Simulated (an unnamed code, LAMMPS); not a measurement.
**Relaxing a frame of liquid aqueous FeCl2 from 298 K (168 atoms)**

Aim: bring a frame of liquid aqueous FeCl2 from 298 K (168 atoms) to a nearby minimum of the energy and see what moves.

Calculated with the unnamed code; Kohn-Sham DFT, PBE, PAW (set soft_2), plane waves.

Most raw output is cut from this account.

## (1) The starting structure

The cell holds 168 atoms: 55 O, 110 H, 1 Fe and 2 Cl. Its edges and angles: a = 11.886 Å, b = 11.886 Å, c = 11.886 Å, α = 90.0°, β = 90.0°, γ = 90.0°. 55 H2O, 1 Fe2+, 2 Cl- placed at random, at 1.1 g/cm³; overlaps pushed apart, then 10 ps at 398 K with divalent ions of Li, Roberts, Chakravorty and Merz (J. Chem. Theory Comput. 9, 2733 (2013)); Joung-Cheatham ions (J. Phys. Chem. B 112, 9020 (2008)); SPC/E water (Berendsen, Grigera and Straatsma, J. Phys. Chem. 91, 6269 (1987)). Snapshot after 20 ps at 298 K and fixed volume.

Before any run, some limits are plain. The network of contacts between molecules at the start is that of the classical potential that made the cell. The functional has no dispersion term, which matters for the binding between molecules or layers. The density was typed from a rule of thumb and may lie off the real one at this temperature. Without a Hubbard term or exact exchange, open shells on Fe are likely too delocalised. Sampling is at Γ alone, for a cell whose shortest periodic width is 12 Å.

## (2) How the cell was made

A classical potential makes the cell.

This step: classical MD, divalent ions of Li, Roberts, Chakravorty and Merz (J. Chem. Theory Comput. 9, 2733 (2013)); Joung-Cheatham ions (J. Phys. Chem. B 112, 9020 (2008)); SPC/E water (Berendsen, Grigera and Straatsma, J. Phys. Chem. 91, 6269 (1987)) (LAMMPS 22 Jul 2025 - Update 4).

File in.lmp:

```
# liquid aqueous FeCl2
units real
atom_style full
boundary p p p
bond_style harmonic
angle_style harmonic
dihedral_style opls
improper_style harmonic
special_bonds lj 0 0 0.5 coul 0 0 0.75
read_data data.lmp
neigh_modify delay 0 every 1 check yes one 4000
comm_modify cutoff 12.0
timestep 0.5
thermo_style custom step time temp pe press density
thermo_modify norm yes
# push overlapping molecules apart
pair_style soft 2.6
pair_coeff * * 0.0
variable a equal ramp(1,60)
fix ad all adapt 1 pair soft a * * v_a
velocity all create 398 711784 mom yes dist gaussian
fix lim all nve/limit 0.03
fix lan all langevin 398 398 50 711785 zero yes
thermo 1000
run 3000 post no
unfix ad
pair_style lj/cut/coul/long 9.0
pair_modify mix arithmetic tail yes
pair_coeff 1 1 0.1553 3.1660   # O
pair_coeff 2 2 0.0000 1.0000   # H
pair_coeff 3 3 0.0095 2.4126   # Fe
pair_coeff 4 4 0.0128 4.8305   # Cl
kspace_style pppm 1.0e-4
thermo 100
# [... 17 lines left out ...]
compute msd all msd com yes
thermo 5000
fix md all nvt temp 298 298 100
run 20000 post no
print "== T298: mean square displacement over the hold $(c_msd[4]:%.2f) A^2"
unfix md
uncompute msd
write_dump all custom T298.dump id type xs ys zs modify sort id
```

Run with:

```sh
$ lmp -in in.lmp -log none -nocite
```

The input also reads data.lmp (atoms, bonds and types; not printed here).

## (3) Single point at the start

A single point comes first, to see the forces before anything moves.

File input.yaml:

```yaml
crystal:
  lattice:
    - [11.8865, 0.0, 0.0]
    - [0.0, 11.8865, 0.0]
    - [0.0, 0.0, 11.8865]
  atoms:
    - { symbol: O, position: [0.93317, 0.61613, 0.7137] }
    - { symbol: H, position: [0.95758, 0.69107, 0.74312] }
    - { symbol: H, position: [0.86131, 0.59338, 0.75106] }
    - { symbol: O, position: [0.24308, 0.85069, 0.42111] }
    - { symbol: H, position: [0.2258, 0.83097, 0.50105] }
    - { symbol: H, position: [0.23964, 0.78126, 0.37372] }
    - { symbol: O, position: [0.47327, 0.16558, 0.2637] }
    - { symbol: H, position: [0.4915, 0.20885, 0.33351] }
    - { symbol: H, position: [0.4044, 0.19795, 0.22783] }
    - { symbol: O, position: [0.91358, 0.2927, 0.87126] }
    - { symbol: H, position: [0.97124, 0.35294, 0.86012] }
    - { symbol: H, position: [0.95067, 0.2173, 0.86724] }
    - { symbol: O, position: [0.42673, 0.08385, 0.84705] }
    - { symbol: H, position: [0.42651, 0.16757, 0.83878] }
    - { symbol: H, position: [0.41589, 0.0482, 0.77162] }
    - { symbol: O, position: [0.6371, 0.07062, 0.93603] }
    - { symbol: H, position: [0.68418, 0.02061, 0.88745] }
    - { symbol: H, position: [0.55602, 0.0613, 0.91561] }
    - { symbol: O, position: [0.30933, 0.31491, 0.18322] }
    - { symbol: H, position: [0.36359, 0.35807, 0.13557] }
    - { symbol: H, position: [0.25041, 0.3671, 0.21292] }
    - { symbol: O, position: [0.69572, 0.3077, 0.81211] }
    - { symbol: H, position: [0.65307, 0.23575, 0.82112] }
    - { symbol: H, position: [0.77204, 0.29958, 0.84657] }
    - { symbol: O, position: [0.95185, 0.06396, 0.10662] }
    - { symbol: H, position: [0.87983, 0.02506, 0.12604] }
    - { symbol: H, position: [0.95223, 0.083, 0.02467] }
    - { symbol: O, position: [0.64855, 0.99914, 0.63015] }
    - { symbol: H, position: [0.67169, 0.9447, 0.68997] }
    - { symbol: H, position: [0.71692, 0.03587, 0.59769] }
    - { symbol: O, position: [0.65879, 0.81272, 0.39474] }
    - { symbol: H, position: [0.73838, 0.82944, 0.41626] }
    [... 130 atom lines left out ...]
    - { symbol: O, position: [0.28927, 0.42586, 0.52956] }
    - { symbol: H, position: [0.33363, 0.45365, 0.46369] }
    - { symbol: H, position: [0.33214, 0.44055, 0.60044] }
    - { symbol: Fe, position: [0.07819, 0.06035, 0.23226], spin: 4.0 }
    - { symbol: Cl, position: [0.07673, 0.05133, 0.88373] }
    - { symbol: Cl, position: [0.15743, 0.66682, 0.18844] }
magnetization:
  spin_polarized: true
kpoints:
  mp_grid: { grid: [1, 1, 1] }
hamiltonian:
  xc: pbe
scf:
  occupations: { method: fermi_dirac, width: 0.025 }
  lower_state_search: "off"
output:
  forces: true
  stress: true
  populations: true
  dos:
    method: { smearing: { sigma: 0.08 } }
    de: 0.1
    projected: { site_lists: { Cl: [Cl], Fe: [Fe], H: [H], O: [O] } }
  eigenvalues: true
```

Run with:

```sh
$ dft run input.yaml --threads 4 --pin off --max-ram 8192MiB --backend cpu --events-out ev --progress --plain --runs-dir out
```

Elapsed: 81 s, on 4 threads of Arm Neoverse V2, shared host; peak memory 3.7 GiB.

Read from the output:

- free energy: -39618.5751 eV
- free energy per atom: -235.8249 eV/atom
- SCF cycles: 27
- pressure: -1.319 GPa
- r.m.s. force component: 0.5096 eV/Å
- longest force: 1.691 eV/Å
- Fermi energy: 2.057 eV
- gap (highest filled to lowest empty level): 0.1875 eV
- levels partly filled by over 2 per cent: 1
- total moment: 4.034 μB
- absolute moment: 4.1 μB
- spilling of the projection: 0.0104

The r.m.s. force component of 0.51 eV/Å and the pressure of -1.3 GPa set the starting point.

Neighbours are counted within 1.21 Å (H-O), 2.58 Å (O-Fe).

Length of the force by element and coordination:

```csv
element,coordination,atoms,mean length of the force (eV/Å),spread,least,most
Cl,all,2,0.489,0.0418,0.447,0.531
Fe,all,1,1.18,0,1.18,1.18
H,all,110,0.890,0.308,0.199,1.55
O,all,55,0.680,0.328,0.138,1.69
O,2,49,0.612,0.245,0.138,1.05
O,3,6,1.24,0.378,0.520,1.69
```

## (4) Relaxation

The atoms are relaxed in the fixed cell, aiming at the force tolerance of the input.

input.yaml, the sections that differ from step 3:

```yaml
output:
  forces: true
relax:
  f_tol: 0.03
  max_steps: 130
# crystal, magnetization, kpoints, hamiltonian, scf: as in step 3
```

Wall time 18 min (4 threads); peak memory 3.6 GiB; 69 min of CPU time.

Relaxation path (22 of 38):

```csv
step,energy less that of the first step (eV),largest force component (eV/Å)
1,0.0000,1.4419
3,-5.6743,1.4717
5,-7.3959,0.8681
6,-7.7668,0.2694
8,-8.0675,0.4837
10,-8.3228,0.5230
12,-8.5586,1.0198
13,-8.6668,0.8751
15,-8.8115,0.2806
17,-8.8840,0.1964
19,-8.9496,0.2029
20,-8.9713,0.4161
22,-8.9924,0.1501
24,-9.0107,0.1418
26,-9.0161,0.0790
27,-9.0138,0.2025
29,-9.0267,0.1974
31,-9.0352,0.2044
33,-9.0395,0.0554
34,-9.0404,0.0392
36,-9.0421,0.0327
38,-9.0430,0.0244
```

Relaxation step 27 was tried and not accepted.

The atoms that moved most (Å):

```csv
atom,dx,dy,dz,length
H108,1.420,-0.315,-0.134,1.461
O37,-0.552,0.726,1.019,1.368
H86,0.900,0.276,-0.898,1.301
O91,0.861,-0.939,0.131,1.281
H93,0.905,-0.893,0.036,1.271
O118,0.434,1.171,0.221,1.268
H135,-0.178,-0.727,-0.935,1.197
H107,1.083,0.005,0.486,1.187
```

The relaxation changed the energy by -53.8 meV/atom, and atoms moved by 0.72 Å r.m.s., 1.5 Å at most.

## (5) Distances and neighbours after relaxation

Bonds before and after, by the cutoffs listed below:

```csv
pair,bonds before,bonds after,mean before (Å),mean after (Å),spread before (Å),spread after (Å)
H-O,110,110,1.000,0.992,0.000,0.009
O-Fe,6,6,2.047,2.143,0.075,0.040
```

Density 1.10 g/cm³, 9.997 Å³ an atom.

g(r), total and by pair (bins of 0.2 Å):

```csv
r (Å),total,H-H,H-O,H-Cl,H-Fe,O-O,O-Cl
0.90,4.68,0.00,10.90,0.00,0.00,0.00,0.00
1.10,0.72,0.00,1.68,0.00,0.00,0.00,0.00
1.30,0.00,0.00,0.00,0.00,0.00,0.00,0.00
1.50,0.83,1.89,0.04,0.00,0.00,0.00,0.00
1.70,1.12,0.54,2.08,0.00,0.00,0.00,0.00
1.90,0.51,0.06,1.13,0.00,0.00,0.00,0.00
2.10,0.64,1.13,0.07,4.68,0.00,0.00,0.00
2.30,0.88,1.94,0.02,1.72,0.00,0.00,0.00
2.50,0.43,0.96,0.00,0.52,0.00,0.07,0.00
2.70,0.78,0.50,0.12,0.00,8.93,4.11,0.00
2.90,0.74,0.57,0.74,0.00,0.71,1.66,0.00
3.10,1.13,0.72,1.74,0.00,0.00,0.36,5.01
3.30,1.02,0.73,1.50,0.82,0.00,0.36,1.65
3.50,1.17,1.06,1.37,2.71,0.00,0.75,0.00
3.70,1.21,1.35,1.21,1.32,0.00,0.74,1.34
3.90,1.17,1.35,1.08,0.80,0.83,0.95,0.40
4.10,0.91,0.91,0.89,0.54,1.09,1.05,1.09
4.30,1.02,1.14,0.79,1.47,0.66,1.37,1.32
4.50,1.01,1.03,0.86,0.90,0.30,1.53,1.48
4.70,1.03,1.02,0.96,0.98,1.12,1.36,1.39
4.90,1.04,0.97,1.13,0.89,2.27,0.92,0.76
5.10,0.97,0.90,1.15,0.93,0.48,0.63,0.47
5.30,1.00,0.99,1.00,1.30,2.17,0.86,1.09
5.50,0.93,0.95,0.96,0.30,0.80,0.77,0.80
5.70,1.06,1.09,1.04,1.40,0.55,0.98,1.85
```

Bonds by pair of elements; cutoffs follow the first minimum of g(r), held within bounds set by covalent radii, and pairs that aren't listed don't count as bonded:

```csv
pair A-B,cutoff (Å),bonds,mean length (Å),spread (Å),shortest (Å),B about A,A about B
H-O,1.21,110,0.992,0.009,0.97,1,2
O-Fe,2.62,6,2.14,0.04,2.08,0.109,6
```

How many atoms have how many bonded neighbours:

```csv
element,mean,0,1,2,3,6
Cl,0,2,0,0,0,0
Fe,6,0,0,0,0,1
H,1,0,110,0,0,0
O,2.11,0,0,49,6,0
```

Bond angles, per cent of each kind in bins of 5°:

```csv
angle (°),H-O-H,O-Fe-O,Fe-O-H
80–85,0.0,20.0,0.0
85–90,0.0,33.3,0.0
90–95,0.0,6.7,0.0
95–100,0.0,6.7,0.0
100–105,25.5,6.7,0.0
105–110,69.1,6.7,8.3
110–115,5.5,0.0,25.0
115–120,0.0,0.0,33.3
120–125,0.0,0.0,16.7
125–130,0.0,0.0,8.3
130–135,0.0,0.0,8.3
135–140,0.0,0.0,0.0
140–145,0.0,0.0,0.0
145–150,0.0,0.0,0.0
150–155,0.0,0.0,0.0
155–160,0.0,0.0,0.0
160–165,0.0,0.0,0.0
165–170,0.0,13.3,0.0
170–175,0.0,6.7,0.0
```

Bond angles (no mean is given where the spread exceeds 20°):

```csv
angle,count,mean (°),spread (°)
H-O-H,55,106,2.4
O-Fe-O,15,-,-
Fe-O-H,12,119,6.5
```

Hydrogen bonds between water molecules (O–O under 3.5 Å, H–O···O angle under 30°):

```csv
hydrogen bonds to other water,molecules
0,0
1,3
2,5
3,10
4,34
5,3
```

First shells of the ions:

```csv
ion,count,shell,mean number
Cl,2,H within 2.9 A,5.5
```

Bond length by coordination (bonds to H left out):

```csv
element,coordination,atoms,mean bond length (Å)
O,3,6,2.14
```

With the cutoffs above, all Fe atoms have 6, all H atoms have 1 and 89 % of O atoms have 2 bonded neighbours. The H-O-H angle averages 106° with a spread of 2°. The 55 water molecules hold 3.53 hydrogen bonds each to other water on average, with a mean O–O distance of 2.77 Å. Ion shells in this frame: Cl 5.5 (H within 2.9 Å).

(Part 1 of 2 ends here.)

[Logs are printed without paths, hosts, clocks, repeated set-up lines and the standing remarks that a program may print on its own settings, such as how far it seeks lower states.]

[Hosts, paths, dates, database ids (printed as entryN), source tags and the programs' standing remarks are cut or masked in the printed files.]
